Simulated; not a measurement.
# Quasiparticle gap of WSe2 (layered bulk) (P6_3/mmc)

How far does one-shot GW move the PBEsol gap of WSe2 (layered bulk) (P6_3/mmc)?

Main program and level: unnamed code; PBEsol, then G0W0 on it, plane waves, PAW.

**Experimental background.**

- Gap 1.65 eV: direct gap (A transition); photoreflectance; 295 K; bulk crystal (commercial Bridgman-grown bulk crystal) (“Photoacoustic and modulated reflectance studies of indirect and direct band gap in van der Waals crystals”, 2017, pmc:5684221).

- Gap 1.3 eV: indirect gap, valence band maximum at Gamma to conduction band minimum at Q (between Gamma and K); time-resolved ARPES, 1.59 eV pump and 30 eV probe; bulk crystal (“Time-resolved XUV ARPES with tunable 24–33 eV laser pulses at 30 meV resolution”, 2019, pmc:6684652).

- Gap 1.614 eV: optical gap from dominant PL peak (768 nm); photoluminescence, 532 nm excitation; 300 K; film (about 10 nm thick film by selenisation of sputtered W on SiO2/Si) (“Growth of Large Area WSe2 and Observation of Photogenerated Inversion Layer in DMOS Configuration”, 2024, arxiv:2410.19127).

This is a report of a sequence of runs, with most program output left out.

## 1. Set-up

The structure is hexagonal, space group P6_3/mmc (No. 194). The conventional cell has a = 3.320 Å, b = 3.320 Å, c = 13.080 Å, α = 90.00°, β = 90.00°, γ = 120.00°. Nearest to W lie 6 Se at 2.54 Å. Nearest to Se lie 3 W at 2.54 Å. Farther neighbours and most contacts between anions are not listed.

The start is a generated structure, not a measured one. Spin-orbit coupling is left out unless a step names it.

The logs state that the PAW files were generated under PBE.

## 2. Relaxing the structure

The structure is relaxed first.

This step: DFT, PBEsol-D3(BJ), plane waves, PAW; PAW set soft_1.

Input file input.yaml:

```yaml
crystal:
  lattice:
    - [3.32, 0.0, 0.0]
    - [-1.66, 2.8752043406, 0.0]
    - [0.0, 0.0, 13.0799999995]
  atoms:
    - { symbol: W, position: [0.3333333333, 0.6666666667, 0.25] }
    - { symbol: Se, position: [0.6666666667, 0.3333333333, 0.377675841] }
    - { symbol: Se, position: [0.6666666667, 0.3333333333, 0.122324159] }
    - { symbol: W, position: [0.6666666667, 0.3333333333, 0.75] }
    - { symbol: Se, position: [0.3333333333, 0.6666666667, 0.877675841] }
    - { symbol: Se, position: [0.3333333333, 0.6666666667, 0.622324159] }
kpoints:
  mp_grid: { grid: [9, 9, 2] }
hamiltonian:
  xc: pbesol
  dispersion: d3bj
  pseudopotentials: { kind: paw, paw: { folder: soft_1 }, xc_functional: pbe }
scf:
  occupations: { method: fermi_dirac, width: 0.02 }
relax:
  f_tol: 0.01
  max_steps: 100
  cell: {}
```

Started as:

```console
$ dft run input.yaml --threads 3 --pin off --max-ram 92160MiB --backend cuda --events-out ev --progress --plain --runs-dir out --devices 1 --max-vram 13GiB
```

It took 16 s on 1 × NVIDIA H100 80GB HBM3 (shared by 6 runs) with 3 threads of AMD EPYC 7R13 (Zen 3), shared host; peak memory 0.98 GiB; 11 s of CPU time.

Relaxation path:

```tsv
step	energy less that of the first step (eV)	largest force component (eV/Å)	pressure (GPa)	volume (Å³)
1	0.0000	0.2343	-6.70	124.86
2	-0.1320	0.2403	4.67	110.04
3	-0.2273	0.2021	-0.25	110.60
4	-0.2373	0.0017	-0.84	113.79
5	-0.2400	0.1389	0.75	111.93
6	-0.2423	0.0001	0.00	112.21
7*	-0.2397	0.0006	-0.01	112.21
```

Relaxation steps marked * repeat the geometry before them on a plane-wave basis chosen anew for their cell, so energy and pressure can jump there.

The run keeps the 24 symmetry operations that it works with, so distortions that break them were not tested.

```tsv
conventional cell, symmetrised	before	after	change
a (Å)	3.320	3.231	-2.7 %
b (Å)	3.320	3.231	-2.7 %
c (Å)	13.080	12.414	-5.1 %
volume (Å³/atom)	20.81	18.70	-10.1 %
```

The atoms that moved most (Å, as changes of fractional coordinates times the final cell):

```tsv
atom	dx	dy	dz	length
Se6	0.000	0.000	-0.096	0.096
Se5	0.000	0.000	0.096	0.096
Se3	0.000	0.000	-0.096	0.096
Se2	0.000	0.000	0.096	0.096
```

Final coordinates:

```xyz
6
Lattice="3.2307 0.0000 0.0000 -1.6153 2.7978 0.0000 0.0000 0.0000 12.4137" Properties=species:S:1:pos:R:3 pbc="T T T"
W     0.0000    1.8652    3.1034
Se    1.6153    0.9326    4.7844
Se    1.6153    0.9326    1.4224
W     1.6153    0.9326    9.3102
Se    0.0000    1.8652   10.9912
Se    0.0000    1.8652    7.6293
```

The program's warnings for this run: band table not solved further.

## 3. Bands along the symmetry lines

Levels along a band path and on the mesh show where this functional puts the band edges.

This step: DFT, PBEsol, plane waves, PAW; PAW set soft_1.

Input file input.yaml:

```yaml
crystal:
  lattice:
    - [3.2306754271, 0.0, 0.0]
    - [-1.6153377135, 2.7978469912, 0.0]
    - [0.0, 0.0, 12.4136638]
  atoms:
    - { symbol: W, position: [0.3333333333, 0.6666666667, 0.25] }
    - { symbol: Se, position: [0.6666666667, 0.3333333333, 0.3854146476] }
    - { symbol: Se, position: [0.6666666667, 0.3333333333, 0.1145853524] }
    - { symbol: W, position: [0.6666666667, 0.3333333333, 0.75] }
    - { symbol: Se, position: [0.3333333333, 0.6666666667, 0.8854146476] }
    - { symbol: Se, position: [0.3333333333, 0.6666666667, 0.6145853524] }
kpoints:
  mp_grid: { grid: [12, 12, 2] }
  band_path:
    path:
      - [[0.0, 0.0, 0.0], [0.5, 0.0, 0.0], [0.33333333, 0.33333333, 0.0], [0.0, 0.0, 0.0], [0.0, 0.0, 0.5], [0.5, 0.0, 0.5], [0.33333333, 0.33333333, 0.5], [0.0, 0.0, 0.5]]
      - [[0.5, 0.0, 0.5], [0.5, 0.0, 0.0]]
      - [[0.33333333, 0.33333333, 0.5], [0.33333333, 0.33333333, 0.0]]
    npoints: 10
hamiltonian:
  xc: pbesol
  pseudopotentials: { kind: paw, paw: { folder: soft_1 }, xc_functional: pbe }
scf:
  occupations: { method: fermi_dirac, width: 0.02 }
  n_extra_bands: 6
output:
  eigenvalues: true
  forces: true
  stress: true
  write_density: true
  write_potential: true
  elf: true
  volumetric_format: npy
```

Elapsed: 11 s, on 1 × NVIDIA H100 80GB HBM3 (shared by 6 runs) with 3 threads; peak memory 1 GiB; 6.6 s of CPU time.

This step gave:

| Property | Result |
| --- | --- |
| pressure | 4.180 GPa |
| filled bands | 46 |
| gap | 0.7057 eV |
| valence top at | Γ |
| conduction bottom at | k = (0.167, 0.167, 0.000) |
| least direct gap | 1.653 eV |

Over mesh and path the gap is 0.706 eV, from k = Γ to k = (0.167, 0.167, 0.000). The least direct gap found is 1.653 eV, at k = (0.333, 0.333, 0.000). The pressure in this cell is 4 GPa; the cell is kept.

The electronic bands at the labelled points (eV, zero at the top of the highest nominally filled band):

```tsv
point	band 43	band 44	band 45	band 46	band 47	band 48	band 49	band 50
Γ	-1.48	-1.47	-0.78	0.00	2.66	2.66	2.68	2.68
halfway	-1.82	-1.62	-1.56	-1.42	1.18	1.89	2.28	2.28
M	-1.68	-1.46	-1.44	-1.00	2.19	2.24	2.30	2.80
halfway	-2.88	-2.31	-1.08	-0.62	1.87	2.07	2.15	2.63
K	-2.61	-2.61	-0.67	-0.25	1.40	1.43	1.43	2.99
halfway	-1.75	-1.63	-1.30	-1.19	0.71	1.90	1.97	2.00
Γ	-1.48	-1.47	-0.78	0.00	2.66	2.66	2.68	2.68
halfway	-1.49	-1.49	-0.48	-0.04	2.66	2.66	2.66	2.66
A	-1.53	-1.53	-0.19	-0.19	2.65	2.65	2.65	2.65
halfway	-1.89	-1.89	-1.43	-1.43	1.68	1.68	2.07	2.07
L	-1.53	-1.53	-1.23	-1.23	2.26	2.26	2.55	2.55
halfway	-2.77	-2.77	-0.84	-0.84	1.98	1.98	2.56	2.56
H	-2.98	-2.98	-0.50	-0.50	1.43	1.43	2.18	2.18
halfway	-1.81	-1.81	-1.23	-1.23	1.22	1.22	2.18	2.18
A	-1.53	-1.53	-0.19	-0.19	2.65	2.65	2.65	2.65
jump to L	-1.53	-1.53	-1.23	-1.23	2.26	2.26	2.55	2.55
halfway	-1.62	-1.46	-1.39	-1.07	2.24	2.28	2.31	2.74
M	-1.68	-1.46	-1.44	-1.00	2.19	2.24	2.30	2.80
jump to H	-2.98	-2.98	-0.50	-0.50	1.43	1.43	2.18	2.18
halfway	-2.75	-2.75	-0.62	-0.34	1.43	1.43	1.63	2.81
K	-2.61	-2.61	-0.67	-0.25	1.40	1.43	1.43	2.99
```

Valence density in the ac plane at fractional y = 0.333, with atoms of Se and W within 0.2 Å of it. It is the smooth field of the valence electrons, not physical close to the nuclei.

Values in e/Å³, 24 rows by 14 columns, each cell a mean:
```
 0  0  0  0  0  0  0  0  0  0  0  0  0  0
 0  0  0  0  0  0  0  0  0  0  0  0  0  0
 0  1  1  1  0  0  0  0  0  0  0  0  0  0
 0  0  0  0  0  0  0  0  0  0  0  0  0  0
 0  0  0  0  0  0  1  1  2  3  3  2  1  1
 0  0  0  0  0  1  2  4  5  5  6  5  3  1
 0  0  0  0  0  1  2  3  5  5  5  4  2  1
 0  0  0  0  0  0  1  1  1  1  1  1  1  0
 0  1  1  1  0  0  0  0  0  0  0  0  0  0
 0  0  1  1  0  0  0  0  0  0  0  0  0  0
 0  0  0  0  0  0  0  0  0  0  0  0  0  0
 0  0  0  0  0  0  0  0  0  0  0  0  0  0
 0  0  0  0  0  0  0  0  0  0  0  0  0  0
 0  0  0  0  0  0  1  1  3  6  5  2  1  0
 0  0  0  0  0  1  1  4 19 41 32 10  2  1
 0  0  0  0  0  1  1  2  5  9  7  3  1  1
 0  0  0  0  0  0  0  1  1  1  1  1  0  0
 0  1  1  1  1  0  0  0  0  0  0  0  0  0
 0  1  1  1  1  0  0  0  0  0  0  0  0  0
 0  0  0  0  0  0  1  1  1  1  1  1  1  1
 0  0  0  0  0  1  1  3 11 24 19  6  2  1
 0  0  0  0  0  1  1  3 14 30 23  8  2  1
 0  0  0  0  0  0  0  1  1  2  2  1  1  0
 0  0  0  0  0  0  0  0  0  0  0  0  0  0
```
Columns run along a (3.2 Å), rows up along c (12.4 Å). Atoms in or near the plane, at fractional coordinates: Se at (0.67, 0.39), Se at (0.67, 0.11), W at (0.67, 0.75).

Electrostatic potential energy in the ac plane at fractional y = 0.333, with atoms of Se and W within 0.2 Å of it. With pseudopotentials it is smooth inside the atoms' cores, unlike the true potential.

Ten even steps from '_' (-29 eV) to '@' (18 eV), each cell a mean:
```
@@@@@@@@@@@@@@@@@@@@@@@@@@@@@@@@@@
%%%%%%%%%%%%@@@@@@@@@@@@@@@@@@@@@@
%%##******##%%%%@@@@@@@@@@@@@@@@%%
%%%%######%%%%%%%%%%######%%%%%%%%
%%%%@@@@%%%%%%**==::......::--++##
##%%@@@@%%%%**--______________..==
##%%@@@@@@%%**==..____________::++
%%%%%%%%%%%%%%##**++==----==++##%%
%%####**####%%%%@@@@@@%%%%@@@@@@%%
%%####**####%%@@@@@@@@@@@@@@@@@@%%
@@@@%%%%%%@@@@@@@@@@@@@@@@@@@@@@@@
@@@@@@@@@@@@@@@@@@@@@@@@@@@@@@@@@@
@@@@@@@@@@@@@@@@@@%%%%####%%%%@@@@
%%@@@@@@@@@@%%##++++**####**++**##
%%@@@@@@@@%%##++++##@@@@@@@@**==**
%%@@@@@@@@%%%%**++++**####**++++##
%%########%%%%%%%%####**######%%%%
##**++++++**##%%%%@@@@@@@@@@%%%%%%
##****++****##%%%%%%%%%%%%%%%%%%%%
%%%%%%%%%%%%%%%%##**++++++++**##%%
%%@@@@@@@@%%##++++**%%@@@@%%++++**
%%@@@@@@@@@@##++++##@@@@@@%%**++**
@@@@@@@@@@@@@@%%##************##%%
@@@@@@@@@@@@@@@@@@@@@@@@@@@@@@@@@@
```
Columns run along a (3.2 Å; values clipped at the 3rd and 97th percentile), rows up along c (12.4 Å). Atoms in or near the plane, at fractional coordinates: Se at (0.67, 0.39), Se at (0.67, 0.11), W at (0.67, 0.75).

## 4. The quasiparticle correction

G0W0 replaces the xc potential by a self-energy built once from the orbitals of the start. Levels are corrected in the window of bands that the input names, at points of the mesh.

This step: G0W0 on PBEsol, plane waves, PAW; PAW set soft_1.

input.yaml, the sections that differ from step 3:

```yaml
kpoints:
  mp_grid: { grid: [9, 9, 2] }
scf:
  occupations: { method: fixed }
gw:
  n_empty_bands: 468
  ecut_chi: 150.0
  qp_bands: [v2, c2]
  qp_kpoints: band_edges
  screening: { model: contour_deformation }
# crystal, hamiltonian: as in step 3
# output: removed
```

The job ended after 2.2 min (1 × NVIDIA H100 80GB HBM3 (shared by 6 runs) with 3 threads; peak memory 2.5 GiB).

This step gave:

```
bands summed                                    : 514
RPA ε∞ on this mesh (eigenvalues)               : 9.734, 15.43, 15.43
plane waves in the screening matrix             : 463
q-points in the mesh                            : 162
G0W0 gap over the corrected points              : 1.134 eV
k of the valence top                            : 0, 0, 0
k of the conduction bottom                      : 0.1111, 0.2222, 0
starting gap on the mesh                        : 0.8254 eV
Z at the valence top                            : 0.7625
Z at the conduction bottom                      : 0.7711
least direct G0W0 gap over the corrected points : 1.994 eV
```

Over 16 of 24 irreducible mesh points the G0W0 gap is 1.134 eV, from k = Γ to k = (0.111, 0.222, 0.000). The PBEsol gap of this run on the mesh is 0.825 eV. The two states that bound the G0W0 gap lie that far apart at the start, so the correction of the gap is 1.134 − 0.825 = +0.309 eV. The start of this run differs from the step before in mesh (12×12×2 and 9×9×2).

Labels follow the order of the start: v1 is the top filled band, c1 the lowest empty one; levels that stay degenerate share a row, the window can cut a multiplet, doubted levels are not marked in this list, bands outside the window were not corrected, and the list may be a part of the corrected levels. The levels before and after the correction (eV, zero at the valence-band top of each column):

```tsv
	conduction bottom	valence top
Kohn-Sham	0.83	0.00
G0W0	1.13	0.00
```

```tsv
	level	occupation	energy (eV)
Kohn-Sham	Γ v2	2	-0.783
Kohn-Sham	Γ v1	2	0.000
Kohn-Sham	Γ c1-c2	0	2.662
Kohn-Sham	(0.111 0.222 0) v2	2	-1.327
Kohn-Sham	(0.111 0.222 0) v1	2	-1.245
Kohn-Sham	(0.111 0.222 0) c1	0	0.825
Kohn-Sham	(0.111 0.222 0) c2	0	1.906
G0W0	Γ v2	2	-1.124
G0W0	Γ v1	2	0.000
G0W0	Γ c1-c2	0	3.008
G0W0	(0.111 0.222 0) v2	2	-1.378
G0W0	(0.111 0.222 0) v1	2	-1.337
G0W0	(0.111 0.222 0) c1	0	1.134
G0W0	(0.111 0.222 0) c2	0	2.263
```

The parts of the quasiparticle energy for the two states that bound the G0W0 gap, in eV on the run's own scale (QP = start + Σx + Σc − Vxc, with Σc at the quasiparticle energy):

```tsv
edge	k	band	start	Σx	Σc	Vxc	Z	QP
valence top	Γ	46	13.984	−19.475	0.248	−19.102	0.762	13.858
conduction bottom	(0.111, 0.222, 0.000)	47	14.809	−13.550	−3.675	−17.407	0.771	14.992
```

## 5. Spin-orbit coupling

This run has two-component orbitals with spin-orbit coupling.

This step: DFT, PBEsol with spin-orbit coupling, plane waves, PAW; PAW set soft_1.

Edit input.yaml of step 4 so:

```diff
@@ -13,13 +13,25 @@
 kpoints:
-  mp_grid: { grid: [9, 9, 2] }
+  mp_grid: { grid: [12, 12, 2] }
+  band_path:
+    path:
+      - [0.0, 0.0, 0.0]
+      - [0.5, 0.0, 0.0]
+      - [0.33333333, 0.33333333, 0.0]
+      - [0.0, 0.0, 0.5]
+      - [0.5, 0.0, 0.5]
+      - [0.33333333, 0.33333333, 0.5]
+      - [0.1666666667, 0.1666666667, 0.0]
+    npoints: 1
 hamiltonian:
   xc: pbesol
-  pseudopotentials: { kind: paw, paw: { folder: soft_1 }, xc_functional: pbe }
+  pseudopotentials: { kind: paw_fr, paw: { folder: soft_1 }, xc_functional: pbe }
 scf:
-  occupations: { method: fixed }
-gw:
-  n_empty_bands: 468
-  ecut_chi: 150.0
-  qp_bands: [v2, c2]
-  qp_kpoints: band_edges
-  screening: { model: contour_deformation }
+  occupations: { method: fermi_dirac, width: 0.02 }
+  n_extra_bands: 12
+magnetization:
+  noncollinear: true
+  spin_orbit: true
+output:
+  eigenvalues: true
+  forces: true
+  stress: true
```

Wall time 17 s (1 × NVIDIA H100 80GB HBM3 (shared by 6 runs) with 3 threads); peak memory 1.1 GiB; 27 s of CPU time.

This step gave:

| Quantity | Value |
| --- | --- |
| pressure | 4.190 GPa |
| gap | 0.6405 eV |
| valence top at | Γ |
| conduction bottom at | k = (0.167, 0.167, 0.000) |
| least direct gap | 1.356 eV |

Over mesh and listed points the gap is 0.640 eV, from k = Γ to k = (0.167, 0.167, 0.000). The least direct gap found is 1.356 eV, at k = (0.333, 0.333, 0.000). The pressure in this cell is 4 GPa; the cell is kept. PBEsol+SOC against PBEsol: 0.640 − 0.706 = −0.066 eV, with the same mesh, set of files (read in its fully relativistic form for the spin-orbit run) and cutoff, and both edges at the same k points. The spin-orbit run sees mesh and listed points alone, so its gap is an upper bound: the coupling can move an edge off these points, and the change over the zone, its sign included where it is small, is not known.

## 6. The runs together

Each gap is the least one over the points named; times are wall times on shared hosts, not benchmarks. A G0W0 time includes the run's own self-consistent start. Runs with listed points see these and the mesh alone, so an edge that moves elsewhere is missed. Rows marked * are further runs, not shown as steps, whose inputs differ from the G0W0 step on the same start in the columns given; solver thresholds can differ too.

```tsv
level	mesh	files, cutoff	bands summed, screening	points	gap (eV)	valence top	conduction bottom	least direct gap (eV)	time
PBEsol	12×12×2	soft_1 PAW, 420 eV	-	mesh and path	0.706	Γ	(0.167, 0.167, 0.000)	1.653	11 s
PBEsol+SOC	12×12×2	soft_1 PAW, 420 eV	-	mesh and listed points	0.640	Γ	(0.167, 0.167, 0.000)	1.356	17 s
G0W0@PBEsol*	9×9×2	soft_1 PAW, 420 eV	164, 60 eV	16 of 24 irreducible mesh points	1.035	Γ	(0.111, 0.222, 0.000)	1.876	53 s
G0W0@PBEsol	9×9×2	soft_1 PAW, 420 eV	514, 150 eV	16 of 24 irreducible mesh points	1.134	Γ	(0.111, 0.222, 0.000)	1.994	2.2 min
```

Computed less measured, in eV, for the reports listed at the start; nothing is added to the computed values:

```tsv
row	computed (eV)	1.65 eV (2017)	1.3 eV (2019)	1.614 eV (2024)
PBEsol, gap	0.706	−0.944	−0.594	−0.908
PBEsol+SOC, gap	0.640	−1.010	−0.660	−0.974
G0W0@PBEsol, gap	1.134	−0.516	−0.166	−0.480
G0W0@PBEsol, least direct gap	1.994	+0.344	+0.694	+0.380
```

## 7. What came out

```yaml
pbesol_gap_over_mesh_and_path: 0.706 eV, from k = Γ to k = (0.167, 0.167, 0.000)
g0w0_pbesol_gap_over_16_of_24_irreducible_mesh_points: 1.134 eV, from k = Γ to k = (0.111, 0.222, 0.000)
pbesol_soc_gap_over_mesh_and_listed_points: 0.640 eV
gw_settings: 9×9×2 mesh, 468 empty bands, screening to 150 eV, PAW set soft_1 files
known_limits: finite bands, screening cutoff and k mesh; no spin-orbit coupling in G0W0
```

**Reading.** Over 16 of 24 irreducible mesh points the G0W0 gap is 1.134 eV, from k = Γ to k = (0.111, 0.222, 0.000). The PBEsol gap of this run on the mesh is 0.825 eV. The two states that bound the G0W0 gap lie that far apart at the start, so the correction of the gap is 1.134 − 0.825 = +0.309 eV. The valence state moves by 13.858 − 13.984 = −0.126 eV and the conduction state by 14.992 − 14.809 = +0.183 eV, on the run's own scale; with 164 bands the edge states move by +0.411 and +0.621 eV, so the split between the edges depends on the bands and cutoff. Over mesh and path, PBEsol puts the conduction bottom at k = (0.167, 0.167, 0.000), where no G0W0 correction was computed. The G0W0 gap over the whole zone is therefore not known from this run; at its settings it can only be equal to or under the 1.134 eV found, and no correction is carried over from another point. For the start itself the gap is 0.706 eV over mesh and path and 0.825 eV on the mesh of the G0W0 run, in runs that differ in mesh (12×12×2 and 9×9×2). From 164 bands and 60 eV to 514 bands and 150 eV the gap moves by 1.134 − 1.035 = +0.099 eV; bands and screening cutoff rise together, so their parts are not told apart. Two runs can't test a law of convergence, so the limit is not known. PBEsol+SOC against PBEsol: 0.640 − 0.706 = −0.066 eV, with the same mesh, set of files (read in its fully relativistic form for the spin-orbit run) and cutoff, and both edges at the same k points. The spin-orbit run sees mesh and listed points alone, so its gap is an upper bound: the coupling can move an edge off these points, and the change over the zone, its sign included where it is small, is not known. What spin-orbit coupling does to the G0W0 levels was not computed, so no sum with the G0W0 gap is formed. Against experiment, G0W0@PBEsol at 1.134 eV lies −0.516 eV from 1.65 eV (2017), −0.166 eV from 1.3 eV (2019) and −0.480 eV from 1.614 eV (2024). The reports themselves run from 1.3 eV to 1.65 eV. The differences hold parts that these runs do not separate: finite bands, cutoffs and mesh, points of the zone that were not corrected, the start of G0W0, spin-orbit coupling missing from it, static nuclei, no electron-hole attraction, a cell that is not a measured one, and what each experiment reads as the gap. How much each gives is not known from the steps shown. The G0W0 runs are scalar-relativistic. No pair of G0W0 runs that differ in the mesh alone is shown (9×9×2 is a supercell whose nearest images lie 25 Å apart), so the error from the mesh is not known here. G0W0 is shown with one set of atomic data (soft_1 PAW), so the error from the files is not known here.

[Paths, hosts, dates, memory and timing lines, banners, echoed tables and standing remarks are left out of the program output.]

[Logs are printed without paths, hosts, clocks, repeated set-up lines and the standing remarks that a program may print on its own settings, such as how far it seeks lower states.]

[Runs of the session that timed out or met a known fault of the program may be left out.]

[Cells called generated may have been cut or substituted from an entry of the Crystallography Open Database or the Materials Project.]

[Hosts, paths, dates, database ids (printed as entryN), source tags and the programs' standing remarks are cut or masked in the printed files.]

[Where an RPA ε∞ is given, it is that of the G0W0 mesh and is not shown converged in it. Names of k-points follow the symmetry that the program found, which can be lower than the space group named. Band edges on a path are those of the sampled points; other points can move an edge, and change direct to indirect where valleys lie close.]

[Hybrid gaps are those of their k-mesh and are not shown converged in it.]
